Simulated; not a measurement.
# Charge state −1 of V_O in ThGeO4 (I4_1/amd), part 2 of 2

Aim: the structure, spin and electronic states of V_O in ThGeO4 (I4_1/amd) with charge −1. The model is a cell of 48 host atoms with 1 O taken out.

Plane-wave PAW DFT, PBEsol; relaxation and single points of a defect supercell at fixed charge in a uniform background.

So far: Starting point; Relaxing the atoms, PBEsol.

## Step 3: Levels and charges at this geometry

Level of this step: plane-wave PAW DFT, PBEsol; single point of a charged defect supercell on the structure relaxed with PBEsol.

The relaxed structure is kept and the sampling changed to a 2×2×2 shifted mesh. This run also reports how far each state near the gap is spread, and the spin density at the nuclei.

The sampling is now a 2×2×2 shifted mesh.

qm1_M1.point/input.yaml

```yaml
crystal:
  checkpoint: "../qm1_M1.relax.run"
  host: checkpoint
total_charge: -1
basis:
  ecutwfc: 420
  xc_grid: 2
hamiltonian:
  xc: pbesol
kpoints:
  mp_grid: { grid: [2, 2, 2], shift: [0.5, 0.5, 0.5] }
magnetization:
  spin_polarized: true
  initial_magnetization: 1
  spin_locking: { lock_magnetization: hard }
scf:
  occupations: { method: fermi_dirac, width: 0.01 }
  max_iter: 60
output:
  forces: true
  eigenvalues: true
  charged_corrections:
    epsilon: [3.93, 3.93, 4.27]
    static_epsilon: [14.55, 14.55, 13.71]
    defect_position: [0.319172, 0.501795, 0.498205]
  eigenstates: { localisation: true }
  populations: true
  efg: {}
checkpoint:
  read: "../qm1_M1.relax.run"
  write: "../qm1_M1.point.run"
  compress: false
  write_wavefunctions: false
  write_every: 100000
```

On the command line:

```bash
$ dft run input.yaml --threads 4 --pin off --max-ram 7536MiB --backend cpu --events-out ev --progress --plain --runs-dir out
```

Numbers of over 12 decimals in the logs are rounded to 6 here.

The program printed:

```text
[...]
crystal.checkpoint: the structure is that of <dir>, a `relax` run, at its step 7: its result, under pbesol at a charge of -1 e; 47 atoms read, 0 with a starting moment; crystal.structure_sha256 for this input is
Th: projections on atomic orbitals take those of the free atom [Xe 4f14 5d10] 5f0 6s2 6p6 6d2 7s2, of charge +0.00 (hamiltonian.pseudopotentials.projection_atoms); [...]
Th: output.efg is read without spin–orbit coupling, which moves field gradients at and beside such atoms by some per cent and up to a factor of two; PAW files take it under magnetization.noncollinear and magnetization.spin_orbit
[...]
Crystal: 47 atoms, lattice volume = 684.155 Å³
Basis set: ecut = 420 eV, 13357 PW (Γ), exchange–correlation on 144×144×144 points (8 copies of the dense FFT grid, shifted against one another)
Bands: 245, of which v1, the nominal top of the filled ones, is band 198 counted from 1 (197 counted from 0)
Symmetry: 1 space group operations
[...]
k-points: 4 of 8 (time reversal used)
[...]
Starting moments: Σ|m| = 1 μB on 47 of 47 sites; this step starts from the density that it was given
[...]
iter 1 solved again at ethr=2.58e-5 eV; its pass at ethr=3.10e-3 eV (dr2=1.02e-1 eV) is discarded
[...]
SCF iter  10: F=-155903.991664 eV  HF=-155903.991664 eV  |F-HF|=1.22e-9  |Δ(HF+E_count)|=   4.37e-9  Δρ=5.20e-7 (↑5.20e-7 ↓4.62e-7)  dr2=6.81e-9  dr2_m=2.78e-10  M=1.000 μB ∫|m|=1.054 μB  ethr=1.19e-11  ⟨swp⟩=3.4  Hψ=4465  notcnv=0
SCF 1 converged in 10 iterations: F = -155903.991664 eV  dr2 = 6.81e-9
[...]
SCF converged after 10 iterations
Stability checked in part: among states of this total moment the steps that led to this state did not find it unstable. No probe was made; neither looks for a lower state of another moment (fixed_total_moment; see scf.lower_state_search)
Magnetization: 1.0000 μB (198.0000 up, 197.0000 down)
Absolute magnetization: 1.0299 μB (∫|ρ↑−ρ↓|, with the PAW one-centre terms)
[...]
Per-site moments (μB) at R_I (Å): [(0.022380, 0.965716), (0.023180, 0.939278), (0.020999, 0.965667), [... 44 left out ...]
Free energy (F): -155903.991664 eV
[...]
Internal energy: -155903.991295 eV  (E = F + TS)
E sigma→0 (E₀):  -155903.991479 eV
Entropy (-TS):   -0.000369 eV (-0.008 meV/atom)
Fermi energy:    11.907539 (↑ 12.118884, ↓ 10.216401) eV
[...]
--- Forces (eV/Å), atoms counted from 1 ---
  atom   1  Th     0.09467056     0.01749721    -0.03979581
  atom   2  Th     0.01850875    -0.18792794     0.11743078
  [... 2 atoms left out ...]
  atom   5  Th     0.02402281     0.21903981    -0.19755548
  [... 9 atoms left out ...]
  atom  15  Ge    -0.01003688    -0.15139803    -0.09790631
  [... 3 atoms left out ...]
  atom  19  O      0.00743109     0.03468730    -0.09705531
  [... 1 atom left out ...]
  atom  21  O      0.14110969     0.04852747     0.05060630
  atom  22  O     -0.02216774    -0.04191318     0.09715055
  [... 2 atoms left out ...]
  atom  25  O      0.01165526    -0.03949921     0.11855250
  [... 7 atoms left out ...]
  atom  33  O      0.09922004     0.02878072     0.18781208
  [... 6 atoms left out ...]
  atom  40  O     -0.00317399     0.13669468     0.30436144
  [... 5 atoms left out ...]
  atom  46  O     -0.10202193     0.03527844     0.20283186
  [... 1 atom left out ...]
  max |Σ_I F_I| component: 2.06e-5 eV/Å
--- PAW observables at the nuclei: V_zz in 10²¹ V/m², potentials from the cell's mean, atoms counted from 1 ---
  [... 2 lines on atoms farther from the defect left out ...]
  atom   2  Th V_zz =   +33.568513   η = 0.2918   by run symmetry: allowed
            electrostatic potential = -20414.984655 V   contact ρ = 31035302.290678 e/Å³   contact ρ_s (e/Å³): all electrons +2.584758, valence +2.976385
  [... 4 lines on atoms farther from the defect left out ...]
  atom   5  Th V_zz =   +49.067402   η = 0.3944   by run symmetry: allowed
[...]
atom  15  Ge V_zz =   -14.821823   η = 0.2448   by run symmetry: allowed
[...]
atom  19  O  V_zz =    +5.677066   η = 0.0208   by run symmetry: allowed
[...]
atom  21  O  V_zz =    +8.512329   η = 0.1517   by run symmetry: allowed
[...]
atom  22  O  V_zz =    +8.407385   η = 0.0291   by run symmetry: allowed
[...]
atom  25  O  V_zz =    +8.387004   η = 0.0275   by run symmetry: allowed
[...]
atom  33  O  V_zz =    +6.338790   η = 0.1414   by run symmetry: allowed
[...]
atom  40  O  V_zz =    +8.780729   η = 0.1232   by run symmetry: allowed
[...]
atom  46  O  V_zz =    +6.333957   η = 0.1424   by run symmetry: allowed
[...]
F Makov-Payne    = n/a  (the rows are of the electrons' constant alone; dft place-levels tells what screens the charge)
[...]
--- Band table (eV; the first three rows and the last of 8) ---
[...]
[... further k-points left out ...]
--- Löwdin populations: 47 sites ---
  site symbol       q [e]    m [muB]
     0     Th     10.8859     0.0595
     1     Th     10.9573     0.0730
  [... 2 atoms left out ...]
     4     Th     10.9389     0.1062
  [... 9 atoms left out ...]
    14     Ge     13.2297     0.0193
  [... 3 atoms left out ...]
    18      O      6.5861     0.0012
  [... 1 atom left out ...]
    20      O      6.6239     0.0030
    21      O      6.6160     0.0049
  [... 2 atoms left out ...]
    24      O      6.6159     0.0049
  [... 7 atoms left out ...]
    32      O      6.5823     0.0019
  [... 6 atoms left out ...]
    39      O      6.6110     0.0164
  [... 5 atoms left out ...]
    45      O      6.5825     0.0029
  [... 1 atom left out ...]
  spilling = 0.003939 (of n_electrons = 395.000000)
```

It took 2.1 min on 4 threads of Arm Neoverse V1, shared host; peak memory 3.7 GiB.

Under PBEsol at a 2×2×2 shifted mesh the largest force component on this structure is 0.30 eV/Å, so it isn't at rest in these settings.

From eigenstates.tsv, first k-point; energies on the run's zero. The participation number counts the atoms that a state is spread over, of 47; bands count from 0.

```csv
spin,band,energy (eV),occupation,participation,largest share on,share
down,191,7.354,1.00,20.6,O19,0.13
down,192,7.387,1.00,22.7,O24,0.08
down,193,7.399,1.00,26.7,O43,0.06
down,194,7.436,1.00,21.2,O19,0.12
down,195,7.583,1.00,14.1,O46,0.14
down,196,8.655,1.00,5.2,Ge15,0.38
down,197,11.739,0.00,41.7,Ge12,0.05
down,198,12.415,0.00,27.7,Th5,0.08
down,199,12.482,0.00,24.5,Th5,0.10
down,200,12.576,0.00,24.6,Th8,0.08
down,201,12.680,0.00,18.9,Th5,0.14
up,192,7.375,1.00,21.8,O24,0.08
up,193,7.388,1.00,25.2,O43,0.07
up,194,7.427,1.00,20.2,O19,0.12
up,195,7.576,1.00,13.8,O46,0.15
up,196,8.626,1.00,5.3,Ge15,0.37
up,197,11.667,1.00,40.2,Ge12,0.05
up,198,12.332,0.00,23.4,Th5,0.12
up,199,12.435,0.00,25.9,Th5,0.09
up,200,12.531,0.00,24.6,Th8,0.08
up,201,12.638,0.00,16.8,Th5,0.15
up,202,12.693,0.00,18.5,Th2,0.13
```

Valence electrons by atom (Löwdin), nearest atoms first, with the excess over far atoms of the same element, which can also hold differences between inequivalent host sites (the log counts sites from 0):

```csv
atom,distance from the centre (Å),electrons,excess
Ge15,1.46,13.230,0.651
Th5,2.42,10.939,0.058
Th2,2.54,10.957,0.076
O40,2.58,6.611,-0.005
O19,2.59,6.586,-0.030
O33,2.98,6.582,-0.034
O46,2.98,6.583,-0.034
O25,3.07,6.616,0.000
```

The atoms' spheres hold 0.43 of the 1 μB, none over 0.04 μB.

Isotropic hyperfine couplings from the contact spin densities (Fermi contact term with core polarisation, no dipolar part), the largest:

```csv
atom,isotope,distance from the centre (Å),contact spin density (e/Å³),A (MHz)
Ge12,73Ge,4.29,11.4,-264.8
Ge16,73Ge,4.76,5.04,-116.8
Ge14,73Ge,4.77,4.26,-98.7
Th5,229Th,2.42,3.46,73.8
O40,17O,2.58,0.819,-73.5
O27,17O,5.43,0.694,-62.3
O24,17O,5.43,0.693,-62.3
Ge13,73Ge,5.52,2.68,-62.0
Ge10,73Ge,3.60,2.65,-61.4
Th2,229Th,2.54,2.58,55.2
```

From the caveats of place-levels on the PBEsol run of this state at a 2×2×2 shifted mesh, each cut to its opening words:

- charge −1 (1 μB): it parts from the run at its places by a charge that spreads by about 2.5 Å along one vector (1.4 Å or more is wide), by its potential at epsilon [3.93, 3.93, [...]
- charge −1 (1 μB): a band-filling correction moves a carrier to the host's band edge, which changes its energy by -0.535 eV
- charge −1 (1 μB): the host's ions (past the first shell or, of a walk that freed a part, those that it held) aren't shown at rest: they stand up to 0.149 Å off their sites, 1.13 [...]
- charge −1 (1 μB): the far atoms show a dipole or second moment of the defect's charge, for which the correction takes or leaves out 1.021 eV: further moments aren't read, and [...]
- charge −1 (1 μB): its moments are held at its close (magnetization.spin_locking), by a field of 0.190 eV a Bohr magneton, and its energy and levels are of the state that this [...]

## Step 4: What came out

```
charge                                                                 : −1
total moment                                                           : 1.00 μB, locked in the input
energy gained in the first finished relaxation of this state as set up : 2.15 eV, from the randomly displaced start
largest displacement from the ideal sites                              : 0.32 Å
atoms nearest to the centre                                            : Ge 1.46, Th 2.42, Th 2.54, O 2.58, O 2.59, O 2.98, O 2.98 Å
states at the filling edge                                             : highest filled above lowest empty
```

What this shows: At charge −1 the cell relaxes by 2.15 eV from its start (a figure that depends in part on that start) in its first finished relaxation; after the last one (PBEsol) atoms stand up to 0.32 Å from the ideal sites. place-levels (PBEsol) holds charge −1 at 1 μB, and puts (0/−1) at 3.95 eV (with band filling) above the valence top, with a gap of 3.90 eV. The energy fell by 2.150 eV from the randomly displaced start; against the sites as typed, Ge15 ends farthest off, by 0.32 Å, once the mean shift is taken out. Against a neutral run at the same places, place-levels reads the difference in charge as wide (2.45 Å where it is widest against the cell, wide from 1.40 Å); the carrier so read can be that of either run. Under PBEsol at a 2×2×2 shifted mesh, the highest filled level lies above the lowest empty one, over k-points or spin channels, under a smearing of 0.01 eV. Under PBEsol at a 2×2×2 shifted mesh, the place-levels run that reads this state adds a band-filling term of -0.54 eV, which it does where it finds carriers beyond a band edge of the host. Under PBEsol the spin or a carrier reads as spread out; as far as it is, those hyperfine couplings shrink as the cell grows and aren't those of a centre alone. What this leaves open: PBEsol makes the gap too small and tends to spread out bound carriers; spin–orbit coupling, which can matter with heavy atoms, is left out; force components of up to 0.30 eV/Å remain in a run at the final settings.

[Logs are printed without paths, hosts, clocks, repeated set-up lines and the standing remarks that a program may print on its own settings, such as how far it seeks lower states.]

[Hosts, paths, dates, database ids (printed as entryN), source tags and the programs' standing remarks are cut or masked in the printed files.]

[A defect's name tells the site on which it was built; relaxed atoms can leave that site.]

[For some hosts the program warned that the k-mesh of the response run may be too coarse for force constants and the static dielectric constant; such warnings are not shown here.]
